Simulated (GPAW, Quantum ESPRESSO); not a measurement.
# Near-edge structure at the Be K edge of Be (Im-3m), part 2 of 4

Aim: the Be K edge of Be (Im-3m) by two routes, a Lanczos recursion (XSpectra) and a sum over empty bands (GPAW), to see which features are robust.

Quantum ESPRESSO 7.5 and GPAW 26.7.0; core-hole supercells, plane-wave PAW LDA.

So far. Step 2 (Ground state of the crystal (Quantum ESPRESSO)): The mesh shows no gap, so the system is treated as a metal and the core electron is put at the Fermi level (neutral cell). Step 3 (Spectrum without a core hole, Be atom 1 (Quantum …): Main maxima below 24 eV (height): 2.8 eV (0.58), 7.1 eV (0.93), 8.6 eV (0.98), 10.3 eV (1.22), 11.6 eV (1.48), 13.5 eV (1.49) and 16.3 eV (2.07). A K edge sees empty p states on the absorber.

This is not the structure that Be takes at ambient pressure and room temperature (hexagonal, No. 194); it is a model or a phase of other conditions.

## 7. Supercell with XCH, Be atom 1 (Quantum ESPRESSO)

Level of this step: plane-wave PAW DFT, LDA, scalar-relativistic, self-consistent field (Quantum ESPRESSO).

The holes are 6.5 Å apart. The excited electron is kept in the cell, where it fills the lowest empty states and screens the hole.

scf.in

```
&control
   calculation='scf', prefix='x', pseudo_dir='../pp', outdir='tmp', tprnfor=.true.
/
&system
   ibrav=0, nat=27, ntyp=2, nbnd=34
   ecutwfc=40, ecutrho=220
   occupations='smearing', smearing='mv', degauss=0.015
/
&electrons
   conv_thr=2.7e-07, electron_maxstep=120
   mixing_beta=0.5
/
ATOMIC_SPECIES
Be0 1.0 Be.lda-n-kjpaw-1sch.UPF
Be 1.0 Be.lda-n-kjpaw.UPF
CELL_PARAMETERS angstrom
  -3.75936285 3.75936285 3.75936285
  3.75936285 -3.75936285 3.75936285
  3.75936285 3.75936285 -3.75936285
ATOMIC_POSITIONS crystal
Be0  0.00000000 0.00000000 0.00000000
Be   0.00000000 0.00000000 0.33333333
Be   0.00000000 0.33333333 0.00000000
Be   0.33333333 0.00000000 0.00000000
Be   0.00000000 0.00000000 0.66666667
Be   0.00000000 0.33333333 0.33333333
Be   0.00000000 0.66666667 0.00000000
Be   0.33333333 0.00000000 0.33333333
Be   0.33333333 0.33333333 0.00000000
Be   0.66666667 0.00000000 0.00000000
Be   0.00000000 0.33333333 0.66666667
Be   0.00000000 0.66666667 0.33333333
Be   0.33333333 0.00000000 0.66666667
Be   0.33333333 0.33333333 0.33333333
Be   0.33333333 0.66666667 0.00000000
Be   0.66666667 0.00000000 0.33333333
Be   0.66666667 0.33333333 0.00000000
Be   0.00000000 0.66666667 0.66666667
Be   0.33333333 0.33333333 0.66666667
Be   0.33333333 0.66666667 0.33333333
Be   0.66666667 0.00000000 0.66666667
Be   0.66666667 0.33333333 0.33333333
Be   0.66666667 0.66666667 0.00000000
Be   0.33333333 0.66666667 0.66666667
Be   0.66666667 0.33333333 0.66666667
Be   0.66666667 0.66666667 0.33333333
Be   0.66666667 0.66666667 0.66666667
K_POINTS automatic
5 5 5 0 0 0
```

Run with:

```sh
$ OMP_NUM_THREADS=1 mpirun --oversubscribe --bind-to none -np 8 pw.x -nk 8 -in scf.in > scf.out
```

Numbers of over 12 decimals in the logs are rounded to 6 here.

The program printed:

```text
     [... banner and references ...]
[banner, memory and clock lines left out]
using ibrav=0 with symmetry is DISCOURAGED, use correct ibrav instead

     G-vector sticks info

     bravais-lattice index     =            0
     lattice parameter (alat)  =      12.3048  a.u.
     unit-cell volume          =    1434.1657 (a.u.)^3
     number of atoms/cell      =           27
     number of atomic types    =            2
     number of electrons       =        55.00
     number of Kohn-Sham states=           34
     kinetic-energy cutoff     =      40.0000  Ry
     charge density cutoff     =     220.0000  Ry
     scf convergence threshold =      2.7E-07
     mixing beta               =       0.5000
     number of iterations used =            8  plain     mixing
     Exchange-correlation= SLA  PZ   NOGX NOGC
                           (   1   1   0   0   0   0   0)

     celldm(1)=  12.304777  celldm(2)=   0.000000  celldm(3)=   0.000000
     celldm(4)=   0.000000  celldm(5)=   0.000000  celldm(6)=   0.000000

     crystal axes: (cart. coord. in units of alat)
               a(1) = (  -0.577350   0.577350   0.577350 )
               a(2) = (   0.577350  -0.577350   0.577350 )
               a(3) = (   0.577350   0.577350  -0.577350 )

     reciprocal axes: (cart. coord. in units 2 pi/alat)
               b(1) = ( -0.000000  0.866025  0.866025 )
               b(2) = (  0.866025 -0.000000  0.866025 )
               b(3) = (  0.866025  0.866025  0.000000 )

     PseudoPot. #1 for Be:     Pseudo is Projector augmented-wave + core cor, Zval =  3.0

     PseudoPot. #2 for Be:     Pseudo is Projector augmented-wave + core cor, Zval =  2.0

[...]
total energy              =    -174.66228489 Ry
     estimated scf accuracy    <       0.00000033 Ry

     iteration # 17     ecut=    40.00 Ry     beta= 0.50
     Davidson diagonalization with overlap
     ethr =  6.06E-10,  avg # of iterations =  3.6

     End of self-consistent calculation

          k = 0.0000 0.0000 0.0000 (  6099 PWs)   bands (ev):

    -3.4056  -0.3494   0.2782   0.2782   0.2782   0.5585   0.5585   0.5585
     0.5805   0.5805   0.5805   0.5897   0.5897   4.4579   4.4579   4.4579
     4.4627   4.6621   4.6621   6.8216   6.8216   6.8216   7.4533   7.4533
     7.4533   7.5014   7.5014   7.5110   7.5110   7.5110   7.5130   7.5130
     7.5137   7.5137

     [... bands of 9 further k-points ...]

     the Fermi energy is     8.8885 ev

!    total energy              =    -174.66228491 Ry
     total all-electron energy =      -780.003218 Ry
     estimated scf accuracy    <       0.00000007 Ry
     smearing contrib. (-TS)   =      -0.00144662 Ry
     internal energy E=F+TS    =    -174.66083829 Ry

     The total energy is F=E-TS. E is the sum of the following terms:
     one-electron contribution =      57.38567958 Ry
     hartree contribution      =       0.40526089 Ry
     xc contribution           =     -45.02523115 Ry
     ewald contribution        =     -86.31707356 Ry
     one-center paw contrib.   =    -101.10947405 Ry

     convergence has been achieved in  17 iterations

     Forces acting on atoms (cartesian axes, Ry/au):

     atom    1 type  1   force =     0.00000000    0.00000000    0.00000000
     atom    2 type  2   force =    -0.01241371   -0.01241371    0.01241371
     atom    3 type  2   force =    -0.01241371    0.01241371   -0.01241371
[...]
atom   26 type  2   force =    -0.00100082   -0.00100082    0.00000000
     atom   27 type  2   force =     0.01241371    0.01241371    0.01241371

     Total force =     0.062578     Total SCF correction =     0.000216

     XML data file, charge density, pseudopotentials, collected wavefunctions
```

Elapsed: 24 s, on 8 MPI ranks of Intel Xeon 6975P-C (Granite Rapids), shared host; peak memory 0.14 GiB; 3.1 min of CPU time.

Energy with the hole: -10612.484 eV, cores included.

## 8. Spectrum with XCH, Be atom 1 (Quantum ESPRESSO)

The Lanczos recursion gives the spectrum without computing empty bands; each polarisation needs a run of its own on the full k mesh. xe0 is set between filled and empty states, and states below it are cut, here at the Fermi level, which holds the excited electron. The file of filecore holds the core orbital, taken from the hole-free data set.

xspectra.in

```
&input_xspectra
   calculation='xanes_dipole', edge='K'
   prefix='x', outdir='tmp', xiabs=1, xe0=8.8885
   xonly_plot=.false., x_save_file='xanes.sav'
   xniter=3000, xcheck_conv=20, xerror=0.005
   xcoordcrys=.false., xepsilon(1)=1, xepsilon(2)=0, xepsilon(3)=0
/
&plot
   xnepoint=413, xemin=-10, xemax=45, terminator=.true., cut_occ_states=.true.
   xgamma=0.4
/
&pseudos
   filecore='../Be.wfc'
/
&cut_occ
   cut_desmooth=0.1, cut_stepl=0.05, cut_stepu=0.05, cut_ierror=1e-5
/
6 6 6 0 0 0
```

Run with:

```sh
$ OMP_NUM_THREADS=1 mpirun --oversubscribe --bind-to none -np 8 xspectra.x -nk 8 -in xspectra.in > xspectra.out
```

The program printed:

```text
     [... banner and references ...]
Reading input_file

     calculation: xanes_dipole

     xepsilon  [cartesian coordinates]:   1.000000   0.000000   0.000000

     xonly_plot: FALSE
        => complete calculation: Lanczos + spectrum plot

     filecore (core-wavefunction file): ../Be.wfc

     main plot parameters:
        cut_occ_states: TRUE
        gamma_mode:  constant
        -> using xgamma [eV]:  0.40
        xemin [eV]: -10.00
        xemax [eV]:  45.00
        xnepoint:  413
        xe0 [eV]:   8.888500 (energy zero read in input file)

     WARNING: variable ef_r is obsolete

                      Reading SCF save directory: x.save

     tmp/x.save/

     Exchange-correlation= PZ
                           (   1   1   0   0   0   0   0)

     G-vector sticks info

                           Getting the Fermi energy

     From SCF save directory:
        ehomo [eV]:    9.2088 (highest occupied level)
        elumo [eV]:    9.3480 (lowest occupied level)
        ef    [eV]:    9.2088

     -> ef (in eV) will be written in x_save_file

                           Energy zero of the spectrum

     -> ef will NOT be used as energy zero of the spectrum
       (because xe0 read in input file)

     G-vector sticks info

     bravais-lattice index     =            0
     lattice parameter (alat)  =      12.3048  a.u.
     unit-cell volume          =    1434.1657 (a.u.)^3
     number of atoms/cell      =           27
     number of atomic types    =            2
     number of electrons       =        55.00
     number of Kohn-Sham states=           34
     kinetic-energy cutoff     =      40.0000  Ry
     charge density cutoff     =     220.0000  Ry
     Exchange-correlation= PZ
                           (   1   1   0   0   0   0   0)

     celldm(1)=  12.304777  celldm(2)=   0.000000  celldm(3)=   0.000000
     celldm(4)=   0.000000  celldm(5)=   0.000000  celldm(6)=   0.000000

     crystal axes: (cart. coord. in units of alat)
               a(1) = (  -0.577350   0.577350   0.577350 )
               a(2) = (   0.577350  -0.577350   0.577350 )
               a(3) = (   0.577350   0.577350  -0.577350 )

     reciprocal axes: (cart. coord. in units 2 pi/alat)
               b(1) = ( -0.000000  0.866025  0.866025 )
               b(2) = (  0.866025 -0.000000  0.866025 )
               b(3) = (  0.866025  0.866025  0.000000 )

     PseudoPot. #1 for Be:     Pseudo is Projector augmented-wave + core cor, Zval =  3.0

     PseudoPot. #2 for Be:     Pseudo is Projector augmented-wave + core cor, Zval =  2.0

     atomic species   valence    mass     pseudopotential
     Be0               3.00     1.00000     Be( 1.00)
     Be                2.00     1.00000     Be( 1.00)

     48 Sym. Ops., with inversion, found

   Cartesian axes

     site n.     atom                  positions (alat units)
         1        Be0    tau(   1) = (   0.0000000   0.0000000   0.0000000  )
         2        Be     tau(   2) = (   0.1924501   0.1924501  -0.1924501  )
         3        Be     tau(   3) = (   0.1924501  -0.1924501   0.1924501  )
         4        Be     tau(   4) = (  -0.1924501   0.1924501   0.1924501  )
         5        Be     tau(   5) = (   0.3849002   0.3849002  -0.3849002  )
         6        Be     tau(   6) = (   0.3849002  -0.0000000   0.0000000  )
[...]
25        Be     tau(  25) = (   0.1924501   0.5773503   0.1924501  )
        26        Be     tau(  26) = (   0.1924501   0.1924501   0.5773503  )
        27        Be     tau(  27) = (   0.3849002   0.3849002   0.3849002  )

     number of k points=   216  Marzari-Vanderbilt smearing, width (Ry)=  0.0150

     Number of k-points >= 100: set verbosity='high' to print them.

     Dense  grid:    78949 G-vectors     FFT dimensions: (  60,  60,  60)

     Smooth grid:    49181 G-vectors     FFT dimensions: (  50,  50,  50)

     The potential is recalculated from file :
     tmp/x.save/charge-density

     Starting wfcs are  108 atomic wfcs
     Checking if some PAW data can be deallocated...

               Reading core wavefunction file for the absorbing atom

     ../Be.wfc successfully read

                              Attributing the PAW radii
                     for the absorbing atom [units: Bohr radius]

        PAW proj 1: r_paw(l= 0)= 2.70  (1.5*r_cut)
        PAW proj 2: r_paw(l= 0)= 2.70  (1.5*r_cut)
        PAW proj 3: r_paw(l= 1)= 2.70  (1.5*r_cut)
        PAW proj 4: r_paw(l= 1)= 2.70  (1.5*r_cut)

        NB: The calculation will not necessary use all these r_paw values.
            - For a edge in the electric-dipole approximation,
              only the r_paw(l=1) values are used.
            - For a K edge in the electric-quadrupole approximation,
              only the r_paw(l=2) values are used.

            - For a L2 or L3 edge in the electric-quadrupole approximation,

              all projectors (s, p and d) are used.

                          Starting XANES calculation
                     in the electric dipole approximation

     Method of calculation based on the Lanczos recursion algorithm
        - STEP 1: Construction of a kpoint-dependent Lanczos basis,
          in which the Hamiltonian is tridiagonal (each 'iter'
          corresponds to the calculation of one more Lanczos vector)
        - STEP 2: Calculation of the cross-section as a continued fraction
          averaged over the k-points.

     ... Begin STEP 1 ...

        Radial transition matrix element(s) used in the calculation of the
        initial vector of the Lanczos basis (|tilde{phi}_abs> normalized)
        | For PAW proj. (l=1) #1: radial matrix element =   0.376091870
        | For PAW proj. (l=1) #2: radial matrix element =   0.291512799

NB: the    27 k-point are not all listed below because npool=  8
        |-------------------------------------------------------------
        ! k-point #     1:  ( 0.0000,  0.0000,  0.0000),  0.0093,   1
        |-------------------------------------------------------------
 okvan= T
        |   Norm of the initial Lanczos vector: 0.42043760E+00
        |   Estimated error at iter     20:   1.01001810
        |   Estimated error at iter     40:   0.66515504
        |   Estimated error at iter     60:   0.19486718
        |   Estimated error at iter     80:   0.11955469
        |   Estimated error at iter    100:   0.06710722
[...]
!   => CONVERGED at iter    140 with error=  0.00421112
        |-------------------------------------------------------------
        ! k-point #     2:  ( 0.1443,  0.1443,  0.0000),  0.0093,   1
        |-------------------------------------------------------------
 okvan= T
        |   Norm of the initial Lanczos vector: 0.42060942E+00
[...]
!   => CONVERGED at iter    420 with error=  0.00339663
        |-------------------------------------------------------------
     [... 24 further k-points ...]
        ! k-point #    27:  ( 0.8660,  0.2887,  0.5774),  0.0093,   1
        |-------------------------------------------------------------
 okvan= T
        |   Norm of the initial Lanczos vector: 0.42062093E+00
[...]
|   Estimated error at iter    260:   0.00796076
        |   Estimated error at iter    280:   0.00525941
        |   Estimated error at iter    300:   0.00696666
        !   => CONVERGED at iter    320 with error=  0.00241177

     Results of STEP 1 successfully written in x_save_file
     x_save_file name:
     ->  xanes.sav
     x_save_file version:  2

     ... End STEP 1 ...

     ... Begin STEP 2 ...

     The spectrum is calculated using the following parameters:
        xe0 [eV]:    8.8885
        the occupied states are elimintate from the spectrum
        xemin [eV]: -10.00
        xemax [eV]:  45.00
        xnepoint:  413
        constant broadening parameter [eV]:    0.400
        Core level energy [eV]:  -111.5
         (from electron binding energy of neutral atoms in X-ray data booklet)

     Cross-section successfully written in xanes.dat

     ... End STEP 2 ...

                                END JOB XSpectra
```

Run time: 99 s. Hardware: 8 MPI ranks; peak memory 0.13 GiB; 13 min of CPU time.

The Be K spectrum, Be atom 1, excited-electron core hole (neutral cell) (energy from the energy zero of the input (xe0, at the border of filled and empty states); intensity scaled to a mean of 1 over the first 20 eV; the points at xe0, where the cut of filled states can leave a spike, are interpolated):

| E (eV) | intensity |
| --- | --- |
| -2.00 | 0.07 |
| -1.25 | 0.11 |
| -0.50 | 0.28 |
| 0.25 | 0.89 |
| 1.00 | 0.97 |
| 1.75 | 0.87 |
| 2.50 | 0.83 |
| 3.25 | 1.13 |
| 4.00 | 1.33 |
| 4.75 | 1.47 |
| 5.50 | 1.26 |
| 6.25 | 1.13 |
| 7.00 | 1.11 |
| 7.75 | 1.18 |
| 8.50 | 1.21 |
| 9.25 | 1.18 |
| 10.00 | 1.43 |
| 10.75 | 1.79 |
| 11.50 | 1.38 |
| 12.25 | 1.06 |
| 13.00 | 0.89 |
| 13.75 | 1.02 |
| 14.50 | 1.09 |
| 15.25 | 1.15 |
| 16.00 | 0.74 |
| 16.75 | 0.57 |
| 17.50 | 0.40 |
| 18.25 | 0.30 |
| 19.00 | 0.25 |
| 19.75 | 0.21 |
| 20.50 | 0.23 |
| 21.25 | 0.29 |
| 22.00 | 0.31 |
| 22.75 | 0.36 |
| 23.50 | 0.53 |
| 24.25 | 0.56 |
| 25.00 | 0.85 |
| 25.75 | 0.81 |
| 26.50 | 0.70 |
| 27.25 | 0.68 |
| 28.00 | 0.59 |
| 28.75 | 0.54 |
| 29.50 | 0.57 |
| 30.25 | 0.50 |
| 31.00 | 0.56 |
| 31.75 | 0.54 |

Main maxima below 24 eV (height): 0.5 eV (1.07), 4.7 eV (1.48), 8.0 eV (1.23), 10.8 eV (1.79), 14.2 eV (1.14) and 15.1 eV (1.18). 

The total-energy difference is 115.03 eV. One term is added: -4.44 eV, since the hole is spin-paired here and a spin-polarised one costs that much less in the free atom (computed apart). The photon energy is then 110.59 eV. The tabulated edge of the element is 111.5 eV. The functional leaves an error in such absolute values: in the free atom LDA prices this hole 1.6 eV below PBE (computed apart), and PBE is itself good to a few eV.

## 9. Another broadening

The final state's lifetime shortens with energy, so measured features broaden above the edge; the saved Lanczos coefficients are redrawn with a width that grows.

xspectra_plot.in

```
&input_xspectra
   calculation='xanes_dipole', edge='K'
   prefix='x', outdir='tmp', xiabs=1, xe0=8.8885
   xonly_plot=.true., x_save_file='xanes.sav'
   xniter=3000, xcheck_conv=20, xerror=0.005
   xcoordcrys=.false., xepsilon(1)=1, xepsilon(2)=0, xepsilon(3)=0
/
&plot
   xnepoint=413, xemin=-10, xemax=45, terminator=.true., cut_occ_states=.true.
   gamma_mode='variable', gamma_energy(1)=4, gamma_energy(2)=25, gamma_value(1)=0.3, gamma_value(2)=2.5
/
&pseudos
   filecore='../Be.wfc'
/
&cut_occ
   cut_desmooth=0.1, cut_stepl=0.05, cut_stepu=0.05, cut_ierror=1e-5
/
6 6 6 0 0 0
```

Run with:

```sh
$ OMP_NUM_THREADS=1 xspectra.x -in xspectra_plot.in > xspectra_plot.out
```

The program printed:

```text
     [... banner and references ...]
Reading input_file
     -------------------------------------------------------------------------

     calculation: xanes_dipole

     xonly_plot: TRUE
        => only the spectrum plot

     main plot parameters:
        cut_occ_states: TRUE
        gamma_mode:  variable
        -> first, constant up to point ( 4.00, 0.30) [eV]
        -> then, linear up to point (25.00, 2.50) [eV]
        -> finally, constant up to xemax
        xemin [eV]: -10.00
        xemax [eV]:  45.00
        xnepoint:  413
[...]
xemin [eV]: -10.00
        xemax [eV]:  45.00
        xnepoint:  413
        energy-dependent broadening parameter:
         -> first, constant up to point ( 4.00, 0.30) [eV]
         -> then, linear up to point (25.00, 2.50) [eV]
         -> finally, constant up to xemax
        Core level energy [eV]:  -111.5
         (from electron binding energy of neutral atoms in X-ray data booklet)

     Cross-section successfully written in xanes.dat

     -------------------------------------------------------------------------
                                END JOB XSpectra
     -------------------------------------------------------------------------
[key lines of the parts left out:]
Fermi level [eV]:   9.2088
```

Elapsed: 2.5 s, on 1 MPI rank; peak memory 0.05 GiB.

With a Lorentzian half width 0.3 eV up to 4 eV, rising linearly to 2.5 eV at 25 eV, the maxima are 0.5 eV (1.21), 1.2 eV (1.01), 2.1 eV (0.88), 3.3 eV (1.19), 4.6 eV (1.51) and 10.6 eV (1.41).

## 10. Ground state of the crystal (GPAW)

The second program starts from its own ground state, on the same cell and functional.

scf.py

```python
import numpy as np
from ase import Atoms
from ase.parallel import parprint, paropen
from gpaw import GPAW, PW, FermiDirac, Mixer, MixerDif, setup_paths
from gpaw.test import gen
setup_paths.insert(0, '.')
gen('Be', name='nch1s', xcname='LDA', corehole=(1, 0, 0), write_xml=True)
from gpaw.mpi import world
world.barrier()

atoms = Atoms('Be',
    cell=[[-1.25312095, 1.25312095, 1.25312095],
     [1.25312095, -1.25312095, 1.25312095],
     [1.25312095, 1.25312095, -1.25312095]],
    scaled_positions=[[0, 0, 0]],
    pbc=True)
atoms.calc = calc = GPAW(legacy_gpaw=True, mode=PW(500, force_complex_dtype=True), xc='LDA', setups={0: 'nch1s'},
    kpts={'size': (14, 14, 14), 'gamma': True}, occupations=FermiDirac(0.05),
    charge=0, mixer=Mixer(0.1, 5, 50), maxiter=150,
    convergence={'density': 0.0001, 'eigenstates': 1e-6}, txt='scf.txt')
energy = atoms.get_potential_energy() + calc.get_reference_energy()
ef = calc.get_fermi_level()
out = dict(energy=energy, fermi=ef, forces=atoms.get_forces().tolist())
parprint(f'all-electron energy {energy:.4f} eV, Fermi level {ef:.4f} eV')
ev = np.array([[calc.get_eigenvalues(k, s) for k in range(len(calc.get_ibz_k_points()))] for s in range(calc.get_number_of_spins())])
out['homo'], out['lumo'], out['counts'] = ev[ev < ef].max(), ev[ev > ef].min(), sorted(set((ev < ef).sum((0, 2)).tolist()))
out['filled'] = (ev[:, 0] < ef).sum(1).tolist()
import json
with paropen('out.json', 'w') as f:
    json.dump(out, f)
```

Run with:

```sh
$ OMP_NUM_THREADS=1 mpirun -n 8 gpaw python scf.py
```

The program printed:

```text
Input parameters:
  convergence: {density: 0.0001,
                eigenstates: 1e-06}
  kpts: {gamma: True,
         size: (14, 14, 14)}
  maxiter: 150
  mixer: {backend: pulay,
          beta: 0.1,
          method: separate,
          nmaxold: 5,
          weight: 50}
  mode: {ecut: 500.0,
         force_complex_dtype: True,
         name: pw}
  occupations: {fixmagmom: False,
                name: fermi-dirac,
[...]
--------------------------------
2s(2) :    -0.205785     0.998227
*s    :     0.794215
2p(0) :    -0.077135     0.989984
*p    :     0.922865
*d    :     0.000000
--------------------------------

Diagonalizing with gridspacing h=0.050

state   all-electron     PAW
-------------------------------
2s:      -0.205785    -0.205855
2p:      -0.077135    -0.077225
*d:                    0.040062
*f:                    0.071942
-------------------------------
all-electron energy -397.3147 eV, Fermi level 8.2761 eV
[key lines of the parts left out:]
Converged after 7 iterations.
Dipole moment: (-0.000000, 0.000000, 0.000000) |e|*Ang
Free energy:     -4.126452
Fermi level: 8.27612
```

The mesh shows no gap, so the system is treated as a metal and the core electron is put at the Fermi level (neutral cell).

[end of part 2 of 4]

[Banner, clock and machine lines of the logs are left out without a mark of their own.]

[Logs are printed without paths, hosts, clocks, repeated set-up lines and the standing remarks that a program may print on its own settings, such as how far it seeks lower states.]

[Hosts, paths, dates, database ids (printed as entryN), source tags and the programs' standing remarks are cut or masked in the printed files.]

[Lists of maxima count a maximum above −3 eV only where it reaches 4 % of the highest in the window and stands out from its surroundings by 2 % of it (1.5 % where it reaches 55 %); shoulders and weaker maxima are passed over, and of the rest the first, up to two pre-edge ones and the few strongest are named.]
